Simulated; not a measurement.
# V_Cl (−1) in a 40-atom cell of ThCl4 (I4_1/amd)

How does the lattice of ThCl4 (I4_1/amd) respond to V_Cl at charge −1, and which states lie at the filling edge? The model is a cell of 40 host atoms with 1 Cl taken out.

Main program and level: unnamed code; plane-wave PAW DFT, PBEsol; relaxation and single points of a defect supercell at fixed charge in a uniform background.

## (1) The starting structure

The cell holds 39 atoms: 8 Th and 31 Cl. Cell: a = 11.295 Å, b = 11.295 Å, c = 11.947 Å, α = 58.1°, β = 58.1°, γ = 63.9°. It derives from ThCl4 (space group I4_1/amd). Nearest the centre at fractional (0.621, 0.306, 0.694): Th7 at 2.71 Å, Th4 at 2.89 Å, Cl35 at 3.13 Å, Cl23 at 3.16 Å, Cl18 at 3.46 Å, Cl29 at 3.46 Å, Cl38 at 3.61 Å, Cl15 at 3.61 Å. The cell carries charge −1.

Known beforehand: the electronic dielectric constant, (4.06, 4.06, 3.65), and the static one, (11.69, 11.69, 6.61), from a response run on this crystal (DFPT, PBEsol) at that run's own cell.

The cell's shortest repeat is 11.3 Å.

The total moment is held at 2 μB.

## (2) Relaxing the atoms, PBEsol

Random displacements of about 0.08 Å break the site symmetry at the start, so that the relaxation can reach a distorted minimum if there is one. Forces are taken at the zone centre alone. The cell holds 1 electron more than the neutral one, with a uniform background that keeps it neutral on the whole. The moment is locked at 2 μB to get this spin state; other moments, where tried, are runs of their own.

Input file qm1_M2.relax/input.yaml:

```yaml
crystal:
  lattice:
    - [0.0, 8.44763865, 7.49706721]
    - [8.44763865, 0.0, 7.49706721]
    - [8.44763865, 8.44763865, 0.0]
  atoms:
    - { symbol: Th, position: [0.125, 0.625, 0.875] }
    - { symbol: Th, position: [0.375, 0.875, 0.125] }
    - { symbol: Th, position: [0.625, 0.125, 0.375] }
    - { symbol: Th, position: [0.875, 0.375, 0.625] }
    - { symbol: Th, position: [0.0, 0.0, 0.0] }
    - { symbol: Th, position: [0.25, 0.25, 0.25] }
    - { symbol: Th, position: [0.5, 0.5, 0.5] }
    - { symbol: Th, position: [0.75, 0.75, 0.75] }
    - { symbol: Cl, position: [0.12067919, 0.80618994, 0.19381006] }
    - { symbol: Cl, position: [0.37067919, 0.05618994, 0.44381006] }
    - { symbol: Cl, position: [0.87067919, 0.55618994, 0.94381006] }
    - { symbol: Cl, position: [0.24567919, 0.43118994, 0.75432081] }
    - { symbol: Cl, position: [0.49567919, 0.68118994, 0.00432081] }
    - { symbol: Cl, position: [0.74567919, 0.93118994, 0.25432081] }
    - { symbol: Cl, position: [0.99567919, 0.18118994, 0.50432081] }
    - { symbol: Cl, position: [0.12932081, 0.44381006, 0.37067919] }
    - { symbol: Cl, position: [0.37932081, 0.69381006, 0.62067919] }
    - { symbol: Cl, position: [0.62932081, 0.94381006, 0.87067919] }
    - { symbol: Cl, position: [0.87932081, 0.19381006, 0.12067919] }
    - { symbol: Cl, position: [0.00432081, 0.81881006, 0.68118994] }
    - { symbol: Cl, position: [0.25432081, 0.06881006, 0.93118994] }
    - { symbol: Cl, position: [0.50432081, 0.31881006, 0.18118994] }
    - { symbol: Cl, position: [0.75432081, 0.56881006, 0.43118994] }
    - { symbol: Cl, position: [0.06881006, 0.25432081, 0.74567919] }
    - { symbol: Cl, position: [0.31881006, 0.50432081, 0.99567919] }
    - { symbol: Cl, position: [0.56881006, 0.75432081, 0.24567919] }
    - { symbol: Cl, position: [0.81881006, 0.00432081, 0.49567919] }
    - { symbol: Cl, position: [0.19381006, 0.87932081, 0.80618994] }
    - { symbol: Cl, position: [0.44381006, 0.12932081, 0.05618994] }
    - { symbol: Cl, position: [0.69381006, 0.37932081, 0.30618994] }
    - { symbol: Cl, position: [0.94381006, 0.62932081, 0.55618994] }
    - { symbol: Cl, position: [0.05618994, 0.37067919, 0.12932081] }
    - { symbol: Cl, position: [0.30618994, 0.62067919, 0.37932081] }
    - { symbol: Cl, position: [0.55618994, 0.87067919, 0.62932081] }
    - { symbol: Cl, position: [0.80618994, 0.12067919, 0.87932081] }
    - { symbol: Cl, position: [0.18118994, 0.99567919, 0.31881006] }
    - { symbol: Cl, position: [0.43118994, 0.24567919, 0.56881006] }
    - { symbol: Cl, position: [0.68118994, 0.49567919, 0.81881006] }
    - { symbol: Cl, position: [0.93118994, 0.74567919, 0.06881006] }
  host:
    repeats: [1, 1, 1]
    atoms:
      - { symbol: Th, position: [0.125, 0.625, 0.875] }
      - { symbol: Th, position: [0.375, 0.875, 0.125] }
      # ... 38 more atoms of the perfect host
total_charge: -1
basis:
  ecutwfc: 420
  xc_grid: 2
hamiltonian:
  xc: pbesol
kpoints:
  mp_grid: { grid: [1, 1, 1] }
magnetization:
  spin_polarized: true
  initial_magnetization: 2
  spin_locking: { lock_magnetization: hard }
scf:
  occupations: { method: fixed }
  max_iter: 60
output:
  forces: true
  charged_corrections:
    epsilon: [4.06, 4.06, 3.65]
    static_epsilon: [11.69, 11.69, 6.61]
    defect_position: [0.620679, 0.30619, 0.69381]
relax:
  f_tol: 0.03
  max_steps: 80
  random_displacement: { amplitude: 0.08, seed: 7003 }
checkpoint:
  write: "../qm1_M2.relax.run"
  compress: false
  write_wavefunctions: true
  write_every: 100000
```

The run is started by

```
dft run input.yaml --threads 4 --pin off --max-ram 7536MiB --backend cpu --events-out ev --progress --plain --runs-dir out
```

Numbers of over 12 decimals in the logs are rounded to 6 here.

Output:

```text
[... repeated set-up lines and file paths are left out, and long positions are rounded to six places ...]
Engine: dft, aarch64-unknown-linux-gnu
Pseudopotentials: kind: paw
Pseudopotential: Th, paw, valence charge 12, recommended cutoff 420 eV (normal), Th.paw
Pseudopotential: Cl, paw, valence charge 7, recommended cutoff 420 eV (normal), Cl.paw
Functional definition: PBEsol
  exchange = pbesol_x
  correlation = pbesol_c
Crystal: 39 atoms, lattice volume = 1070.020 Å³
Basis set: ecut = 420 eV, 20853 PW (Γ), exchange–correlation on 160×160×160 points (8 copies of the dense FFT grid, shifted against one another)
Bands: 197, of which v1, the nominal top of the filled ones, is band 157 counted from 1 (156 counted from 0)
Symmetry: 1 space group operations
k-points: 1
Non-local potential: Th, projectors of the file, l = 0: 3, l = 1: 2, l = 2: 2, l = 3: 3
Non-local potential: Cl, projectors of the file, l = 0: 2, l = 1: 2, l = 2: 2
PAW form: soft (Blöchl's): semilocal exchange-correlation on the pseudo side does not see the compensation charge
PAW frozen core: Th, regenerated for the run's functional, and the local potential with it (the file was generated under x = pbe(κ = 0.804, μ = 0.219515), c = pbe(β = 0.066725))
PAW frozen core: Cl, regenerated for the run's functional, and the local potential with it (the file was generated under x = pbe(κ = 0.804, μ = 0.219515), c = pbe(β = 0.066725))
PAW one-centre angular grid: Th, 590 points (default); XC on 64 Gauss nodes
PAW one-centre angular grid: Cl, 110 points (default); XC on 64 Gauss nodes
Initial density: superposition of atomic densities (chi_scale 0.1, normalization cell, long waves kept (reshape's long-wave potential 0.10 eV rms))
Starting moments: Σ|m| = 2 μB on 39 of 39 sites
Initial wavefunctions: pseudopotential atomic-orbital guess
Functional: x = pbesol(κ = 0.804, μ = 0.123457), c = pbesol(β = 0.046)
SCF iter   1: F=—  HF=-137436.083385 eV  |F-HF|=—  |Δ(HF+E_count)|=         —  Δρ=4.64e-2 (↑4.64e-2 ↓3.55e-2)  dr2=2.19e2  dr2_m=1.10e0  M=2.000 μB ∫|m|=2.083 μB  β_m=0.30  ethr=3.10e-3  ⟨swp⟩=3.0  Hψ=1260  notcnv=0  defer=58
preconditioner: auto → Resta (q_TF=auto, 2.224 Å⁻¹)  ε∞=9.9  [insulator: Δε(μ)=0.032 eV  Ē_g=6.007 eV  n_scr=188 (ndim 8)  ℏωp=17.9 eV  f_vac=0.023  ε∞_Penn≈9.9]
spin=Collinear: Resta preconditioning applied to the charge; magnetization (m = ρ↑ − ρ↓) channel mixes plain (no charge-response kernel on spin).
SCF iter   2: F=—  HF=-137412.653739 eV  |F-HF|=—  |Δ(HF+E_count)|=    2.34e1  Δρ=1.77e-2 (↑1.77e-2 ↓1.13e-2)  dr2=2.54e1  dr2_m=3.82e-1  M=2.000 μB ∫|m|=2.038 μB  β_m=0.33  ethr=3.10e-3  ⟨swp⟩=6.0  Hψ=1376  notcnv=0  defer=43
SCF iter   3: F=—  HF=-137409.711275 eV  |F-HF|=—  |Δ(HF+E_count)|=    2.94e0  Δρ=1.16e-2 (↑1.16e-2 ↓7.23e-3)  dr2=9.19e0  dr2_m=2.17e-1  M=2.000 μB ∫|m|=2.050 μB  β_m=0.38  ethr=3.10e-3  ⟨swp⟩=5.5  Hψ=1003  notcnv=0  defer=71
SCF iter   4: F=—  HF=-137408.776313 eV  |F-HF|=—  |Δ(HF+E_count)|=   9.35e-1  Δρ=1.02e-2 (↑1.02e-2 ↓4.48e-3)  dr2=5.20e0  dr2_m=2.08e-1  M=2.000 μB ∫|m|=2.081 μB  β_m=0.42  ethr=2.93e-3  ⟨swp⟩=3.5  Hψ=440  notcnv=0  defer=70
SCF iter   5: F=—  HF=-137408.420828 eV  |F-HF|=—  |Δ(HF+E_count)|=   3.55e-1  Δρ=7.59e-3 (↑7.59e-3 ↓2.91e-3)  dr2=2.26e0  dr2_m=1.20e-1  M=2.000 μB ∫|m|=2.076 μB  β_m=0.43  ethr=1.66e-3  ⟨swp⟩=4.5  Hψ=550  notcnv=0  defer=59
SCF iter   6: F=—  HF=-137408.244659 eV  |F-HF|=—  |Δ(HF+E_count)|=   1.76e-1  Δρ=8.31e-3 (↑8.31e-3 ↓1.55e-3)  dr2=1.99e0  dr2_m=1.57e-1  M=2.000 μB ∫|m|=2.126 μB  β_m=0.37  ethr=7.21e-4  ⟨swp⟩=4.0  Hψ=992  notcnv=0  defer=72
SCF iter   7: F=—  HF=-137408.121070 eV  |F-HF|=—  |Δ(HF+E_count)|=   1.24e-1  Δρ=3.25e-3 (↑3.25e-3 ↓1.32e-3)  dr2=4.21e-1  dr2_m=2.04e-2  M=2.000 μB ∫|m|=2.127 μB  β_m=0.45  ethr=6.33e-4  ⟨swp⟩=3.5  Hψ=717  notcnv=0  defer=69
SCF iter   8: F=—  HF=-137408.126693 eV  |F-HF|=—  |Δ(HF+E_count)|=   5.62e-3  Δρ=5.74e-3 (↑5.74e-3 ↓7.85e-4)  dr2=9.71e-1  dr2_m=7.97e-2  M=2.000 μB ∫|m|=2.154 μB  β_m=0.48  ethr=1.34e-4  ⟨swp⟩=4.5  Hψ=509  notcnv=0  defer=74  recentre
SCF iter   9: F=—  HF=-137408.146255 eV  |F-HF|=—  |Δ(HF+E_count)|=   1.96e-2  Δρ=3.55e-3 (↑3.55e-3 ↓6.32e-4)  dr2=3.70e-1  dr2_m=2.93e-2  M=2.000 μB ∫|m|=2.138 μB  β_m=0.37  ethr=1.34e-4  ⟨swp⟩=4.0  Hψ=483  notcnv=0  defer=73
SCF iter  10: F=—  HF=-137408.153778 eV  |F-HF|=—  |Δ(HF+E_count)|=   7.52e-3  Δρ=3.28e-3 (↑3.28e-3 ↓4.01e-4)  dr2=3.62e-1  dr2_m=2.58e-2  M=2.000 μB ∫|m|=2.146 μB  β_m=0.36  ethr=1.18e-4  ⟨swp⟩=3.0  Hψ=471  notcnv=0  defer=76
SCF iter  11: F=—  HF=-137408.153302 eV  |F-HF|=—  |Δ(HF+E_count)|=   4.76e-4  Δρ=2.48e-3 (↑2.48e-3 ↓3.09e-4)  dr2=1.76e-1  dr2_m=1.49e-2  M=2.000 μB ∫|m|=2.147 μB  β_m=0.68  ethr=1.15e-4  ⟨swp⟩=3.0  Hψ=378  notcnv=0  defer=75
SCF iter  12: F=—  HF=-137408.158459 eV  |F-HF|=—  |Δ(HF+E_count)|=   5.16e-3  Δρ=2.20e-3 (↑2.20e-3 ↓1.80e-4)  dr2=1.22e-1  dr2_m=1.19e-2  M=2.000 μB ∫|m|=2.143 μB  β_m=0.84  ethr=5.61e-5  ⟨swp⟩=4.5  Hψ=385  notcnv=0  defer=75
SCF iter  13: F=—  HF=-137408.167355 eV  |F-HF|=—  |Δ(HF+E_count)|=   8.90e-3  Δρ=4.32e-3 (↑4.32e-3 ↓1.01e-4)  dr2=4.12e-1  dr2_m=4.56e-2  M=2.000 μB ∫|m|=2.150 μB  β_m=0.67  ethr=3.87e-5  ⟨swp⟩=6.5  Hψ=402  notcnv=0  defer=76  recentre
SCF iter  14: F=—  HF=-137408.164268 eV  |F-HF|=—  |Δ(HF+E_count)|=   3.09e-3  Δρ=1.92e-3 (↑1.92e-3 ↓1.37e-4)  dr2=7.88e-2  dr2_m=8.95e-3  M=2.000 μB ∫|m|=2.141 μB  β_m=0.13  ethr=3.87e-5  ⟨swp⟩=4.0  Hψ=458  notcnv=0  defer=76
SCF iter  15: F=—  HF=-137408.163065 eV  |F-HF|=—  |Δ(HF+E_count)|=   1.20e-3  Δρ=1.55e-3 (↑1.55e-3 ↓1.46e-4)  dr2=3.31e-2  dr2_m=5.83e-3  M=2.000 μB ∫|m|=2.143 μB  β_m=0.42  ethr=2.51e-5  ⟨swp⟩=3.5  Hψ=377  notcnv=0  defer=76
SCF iter  16: F=—  HF=-137408.163767 eV  |F-HF|=—  |Δ(HF+E_count)|=   7.03e-4  Δρ=9.85e-4 (↑9.85e-4 ↓8.02e-5)  dr2=1.29e-2  dr2_m=2.42e-3  M=2.000 μB ∫|m|=2.143 μB  β_m=0.53  ethr=1.05e-5  ⟨swp⟩=4.0  Hψ=531  notcnv=0  defer=76
SCF iter  17: F=—  HF=-137408.166525 eV  |F-HF|=—  |Δ(HF+E_count)|=   2.76e-3  Δρ=1.11e-3 (↑1.11e-3 ↓7.79e-5)  dr2=2.99e-2  dr2_m=3.03e-3  M=2.000 μB ∫|m|=2.143 μB  β_m=0.37  ethr=4.12e-6  ⟨swp⟩=4.0  Hψ=721  notcnv=0  defer=76
SCF iter  18: F=—  HF=-137408.166999 eV  |F-HF|=—  |Δ(HF+E_count)|=   4.74e-4  Δρ=1.16e-3 (↑1.16e-3 ↓8.38e-5)  dr2=2.80e-2  dr2_m=3.13e-3  M=2.000 μB ∫|m|=2.145 μB  β_m=0.40  ethr=4.12e-6  ⟨swp⟩=6.0  Hψ=699  notcnv=0  defer=76
SCF iter  19: F=—  HF=-137408.166224 eV  |F-HF|=—  |Δ(HF+E_count)|=   7.75e-4  Δρ=6.84e-4 (↑6.84e-4 ↓5.24e-5)  dr2=8.84e-3  dr2_m=1.10e-3  M=2.000 μB ∫|m|=2.145 μB  β_m=0.55  ethr=4.12e-6  ⟨swp⟩=3.5  Hψ=403  notcnv=0  defer=76
[...]
NSCF: frozen V_eff on 1 k-points
the band table was solved once a step of the walk had ended and its energy, with any forces and stress, was formed, with the checks that follow a solve (1911 applications of the Hamiltonian). They found nothing against the state; [...]
SCF converged after 13 iterations
Stability checked in part: among states of this total moment the steps that led to this state did not find it unstable. No probe was made; neither looks for a lower state of another moment (fixed_total_moment; see scf.lower_state_search)
Magnetization: 2.0000 μB (158.0000 up, 156.0000 down)
Absolute magnetization: 2.1504 μB (∫|ρ↑−ρ↓|, with the PAW one-centre terms)
Spin contamination: 0.0021 ħ² per cell (⟨S²⟩ above its minimum at these occupations)
Per-site moments (μB) at R_I (Å): [(0.103838, 1.119537), (0.096102, 1.112652), (0.103459, 1.119509), [... 36 left out ...]
Free energy (F): -137408.955428 eV
Harris-Foulkes:  -137408.955428 eV  (|F-HF|=1.40e-9)
Internal energy: -137408.955428 eV  (E = F + TS)
E sigma→0 (E₀):  -137408.955428 eV
Fermi energy:    7.906469 (↑ 7.906469, ↓ 3.938162) eV
--- Per-component energies (eV) ---
  E_band       = -1254.012671
  E_kinetic    = 6811.721516
  E_local      = -12719.999638  (includes V_loc(G=0)·N_el)
  E_nonlocal   = 2194.880274
  E_hartree    = 3978.908878
  E_xc         = -6379.772516
  E_vxc        = -5192.783768  (∫ρ·V_xc dr)
  E_paw        = -114893.884553  (= ΣΔE_a)
  E_vpaw       = -305.651073  (= ΣTr[D̂ρ^β])
  E_aug_tail   = 0.002913  (compensation charges beyond the density's cutoff)
  E_ewald      = -16404.342326
  E_core_change = 3.530024  (= ΣΔE_core)
  E_smearing   = -0.000000  (= −TS)
  E_closure    = 0.000000  (closes the sum)
  E_deformation_potential = -12.043554  (in the stress; not in F)
  Σ components = -137408.955428   (vs F -137408.955428, Δ=0.00e0)
--- Forces (eV/Å), atoms counted from 1 ---
  atom   1  Th     0.00746421    -0.00164294    -0.00172395
  atom   2  Th    -0.00426081    -0.00065941    -0.00134209
  atom   3  Th     0.00136940    -0.00217631     0.00154596
  atom   4  Th     0.00029888    -0.00448582     0.00150140
  atom   5  Th     0.00039992    -0.00002751    -0.00574723
  atom   6  Th     0.00074601     0.00667982     0.00322495
  atom   7  Th    -0.00231329    -0.00146841    -0.00006220
  atom   8  Th     0.00210224     0.01001697    -0.00044585
  atom   9  Cl     0.00163839     0.00150777     0.00089223
  atom  10  Cl     0.00176728     0.00139932     0.00600157
  atom  11  Cl    -0.00097348    -0.00009186     0.00613820
  atom  12  Cl     0.00120770    -0.00372199     0.00242701
  atom  13  Cl    -0.00472402    -0.00208236     0.00278412
  atom  14  Cl    -0.00005389     0.00184596     0.00187367
  atom  15  Cl     0.00141054     0.00086616     0.00018192
  atom  16  Cl    -0.00269994     0.00033385     0.00105433
  atom  17  Cl    -0.00165620    -0.00342885    -0.00236825
  atom  18  Cl     0.00114348     0.00062773    -0.00215553
  atom  19  Cl     0.00157638    -0.00081021    -0.00303320
  atom  20  Cl    -0.00233187     0.00243722    -0.00210431
  atom  21  Cl     0.00099369     0.00211181     0.00187418
  atom  22  Cl     0.00211231     0.00191811    -0.00229305
  atom  23  Cl     0.00090700     0.00062707     0.00255551
  atom  24  Cl    -0.00048170     0.00030476     0.00327091
  atom  25  Cl     0.00176977     0.00046762    -0.00207894
  atom  26  Cl     0.00075488     0.00299148    -0.00428518
  atom  27  Cl    -0.00334059     0.00101779    -0.00155138
  atom  28  Cl    -0.00390141    -0.00241861    -0.00253567
  atom  29  Cl     0.00062582     0.00034176    -0.00193805
  atom  30  Cl     0.00003548    -0.00116387    -0.00338663
  atom  31  Cl     0.00237632    -0.00279847    -0.00181054
  atom  32  Cl    -0.00042678     0.00053413    -0.00025750
  atom  33  Cl     0.00221481    -0.00049096     0.00222659
  atom  34  Cl    -0.00333659    -0.00160885    -0.00170587
  atom  35  Cl     0.00012723    -0.00082737    -0.00430258
  atom  36  Cl    -0.00007310    -0.00282050    -0.00049349
  atom  37  Cl    -0.00103882    -0.00217417     0.00272881
  atom  38  Cl     0.00089635    -0.00214168     0.00195274
  atom  39  Cl    -0.00232525     0.00101688     0.00337226
  max |Σ_I F_I| component: 1.52e-5 eV/Å
--- Charged-cell corrections in eV (Makov–Payne, q = -1.000 e, ε = [11.690, 11.690, 6.610]) ---
  F (periodic)     = -137408.955428  (uncorrected; the corrections below are reported, never added to it)
  E_corr1          = +0.210126  (monopole, q²α_M/2ε̄L, of the cell on which ε is isotropic)
  F Makov-Payne    = -137408.745301  (F + E_corr1; no measured alignment; for a localised charge, not one spread in a band: unchecked)
  no potential alignment in this run, which stands beside a crystal: run the host's input off dft write-host-input, and read the two finished runs by dft place-levels (neither reads a slab, a wire or a sheet, whose cell leaves a vacuum)
--- Band table (eV) ---
  k-point 0 ↑: bands = ["-33.7647", "-33.7441", "-33.7243", "-33.7234", [... 189 left out ...] "8.4073", "8.4141", "8.4341", "8.4429"]
  k-point 0 ↓: bands = ["-33.6905", "-33.6808", "-33.6569", "-33.6558", [... 189 left out ...] "8.5037", "8.5111", "8.5111", "8.5191"]
--- Relaxed structure (6 steps of the walk, 6 accepted, 0 SCFs on fresh bases) ---
  F+E_penalty+E_count = -137408.95542761 eV   max|allowed force component| = 1.002e-2 eV/Å
  atoms:
    - { symbol: Th, position: [0.123860, 0.625372, 0.873610] }
    - { symbol: Th, position: [0.373357, 0.876898, 0.123320] }
    - { symbol: Th, position: [0.622775, 0.126359, 0.374684] }
    - { symbol: Th, position: [0.886235, 0.376787, 0.623304] }
    - { symbol: Th, position: [-0.006531, -0.000637, 0.000720] }
    - { symbol: Th, position: [0.249551, 0.250814, 0.248187] }
    - { symbol: Th, position: [0.496751, 0.497801, 0.502298] }
    - { symbol: Th, position: [0.748510, 0.751916, 0.749290] }
    - { symbol: Cl, position: [0.117919, 0.806030, 0.194070] }
    - { symbol: Cl, position: [0.359251, 0.067827, 0.453890] }
    - { symbol: Cl, position: [0.881259, 0.545983, 0.931978] }
    - { symbol: Cl, position: [0.262154, 0.415076, 0.768599] }
    - { symbol: Cl, position: [0.502697, 0.674288, 0.010797] }
    - { symbol: Cl, position: [0.739176, 0.931270, 0.254612] }
    - { symbol: Cl, position: [0.988434, 0.189431, 0.499111] }
    - { symbol: Cl, position: [0.135587, 0.445802, 0.367093] }
    - { symbol: Cl, position: [0.368509, 0.702948, 0.612287] }
    - { symbol: Cl, position: [0.620912, 0.955371, 0.860844] }
    - { symbol: Cl, position: [0.880243, 0.191383, 0.121845] }
    - { symbol: Cl, position: [-0.007103, 0.830047, 0.689301] }
    - { symbol: Cl, position: [0.250101, 0.066953, 0.932827] }
    - { symbol: Cl, position: [0.512044, 0.310852, 0.170163] }
    - { symbol: Cl, position: [0.744041, 0.555069, 0.445044] }
    - { symbol: Cl, position: [0.074883, 0.252533, 0.747965] }
    - { symbol: Cl, position: [0.314436, 0.510788, 0.997029] }
    - { symbol: Cl, position: [0.566632, 0.755366, 0.244696] }
    - { symbol: Cl, position: [0.821997, 0.003200, 0.489447] }
    - { symbol: Cl, position: [0.193330, 0.878347, 0.808664] }
    - { symbol: Cl, position: [0.437000, 0.139280, 0.044695] }
    - { symbol: Cl, position: [0.683642, 0.387799, 0.297194] }
    - { symbol: Cl, position: [0.948499, 0.633030, 0.554335] }
    - { symbol: Cl, position: [0.051018, 0.373295, 0.132510] }
    - { symbol: Cl, position: [0.304789, 0.617510, 0.382483] }
    - { symbol: Cl, position: [0.556536, 0.867762, 0.627063] }
    - { symbol: Cl, position: [0.800834, 0.131169, 0.868757] }
    - { symbol: Cl, position: [0.187533, 0.989444, 0.325912] }
    - { symbol: Cl, position: [0.444979, 0.232018, 0.584424] }
    - { symbol: Cl, position: [0.677011, 0.500831, 0.810818] }
    - { symbol: Cl, position: [0.925131, 0.745367, 0.068871] }
```

Wall time 1.8 min (4 threads of Arm Neoverse V1, shared host); peak memory 1.6 GiB; 7.2 min of CPU time.

Relaxation path:

| step | energy less that of the first step (eV) | largest force component (eV/Å) |
| --- | --- | --- |
| 1 | 0.0000 | 1.0813 |
| 2 | -0.4050 | 0.9452 |
| 3 | -0.7767 | 0.0706 |
| 4 | -0.7866 | 0.0386 |
| 5 | -0.7887 | 0.0049 |
| 6 | -0.7893 | 0.0100 |

The atoms that moved most (Å, from the sites as typed, ahead of the random displacement, the mean shift of all atoms taken out):

| atom | dx | dy | dz | length |
| --- | --- | --- | --- | --- |
| Cl12 | -0.016 | 0.272 | 0.007 | 0.272 |
| Cl37 | 0.016 | 0.260 | 0.006 | 0.261 |
| Cl11 | -0.187 | 0.001 | 0.007 | 0.187 |
| Cl10 | 0.183 | 0.000 | 0.006 | 0.183 |
| Cl23 | 0.000 | 0.042 | -0.176 | 0.180 |
| Cl20 | 0.163 | -0.016 | 0.003 | 0.163 |
| Cl22 | -0.161 | -0.016 | 0.003 | 0.162 |
| Cl17 | 0.005 | -0.150 | -0.008 | 0.151 |

Final coordinates:

```xyz
39
Lattice="0.0000 8.4476 7.4971 8.4476 0.0000 7.4971 8.4476 8.4476 0.0000" Properties=species:S:1:pos:R:3 pbc="T T T"
Th   12.6629    8.4263    5.6170
Th    8.4495    4.1957    9.3732
Th    4.2326    8.4262    5.6163
Th    8.4484   12.7520    9.4690
Th    0.0007   -0.0491   -0.0537
Th    4.2154    4.2047    3.7513
Th    8.4485    8.4396    7.4562
Th   12.6816   12.6529   11.2488
Cl    8.4485    2.6356    6.9269
Cl    4.4073    6.8691    3.2018
Cl   12.4853   15.3176   10.7001
Cl    9.9993    8.7074    5.0772
Cl    5.7873    4.3378    8.8239
Cl   10.0179    8.3952   12.5235
Cl    5.8166   12.5662    8.8305
Cl    6.8670    4.2465    4.3587
Cl   11.1106    8.2854    8.0328
Cl   15.3427   12.5173   11.8175
Cl    2.6460    8.4653    8.0340
Cl   12.8349    5.7630    6.1697
Cl    8.4458    9.9929    2.3770
Cl    4.0634    5.7630    6.1693
Cl    8.4486   10.0450    9.7395
Cl    8.4518    6.9511    2.4547
Cl   12.7375   11.0788    6.1868
Cl    8.4482    6.8538    9.9111
Cl    4.1617   11.0786    6.1866
Cl   14.2513    8.4645    8.0344
Cl    1.5542    4.0692    4.3204
Cl    5.7866    8.2857    8.0327
Cl   10.0304   12.6954   11.8568
Cl    4.2729    1.5504    3.1811
Cl    8.4476    5.8058    6.9145
Cl   12.6277    9.9986   10.6781
Cl    8.4470   14.1041    6.9873
Cl   11.1117    4.3374    8.8239
Cl    6.8970    8.6960    5.0755
Cl   11.0803   12.5686    8.8304
Cl    6.8784    8.3970   12.5238
```

The largest force component ends at 0.0100 eV/Å, within the tolerance of 0.03 eV/Å. The energy fell by 0.79 eV, counted from the randomly displaced start.

The atoms nearest to the centre after the run:

| atom | distance (Å) |
| --- | --- |
| Th7 | 2.713 |
| Cl23 | 2.985 |
| Cl35 | 3.000 |
| Th4 | 3.011 |
| Cl18 | 3.364 |
| Cl29 | 3.364 |
| Cl12 | 3.414 |
| Cl37 | 3.423 |

[end of part 1 of 2]

[Logs are printed without paths, hosts, clocks, repeated set-up lines and the standing remarks that a program may print on its own settings, such as how far it seeks lower states.]

[Hosts, paths, dates, database ids (printed as entryN), source tags and the programs' standing remarks are cut or masked in the printed files.]

[A defect's name tells the site on which it was built; relaxed atoms can leave that site.]

[For some hosts the program warned that the k-mesh of the response run may be too coarse for force constants and the static dielectric constant; such warnings are not shown here.]
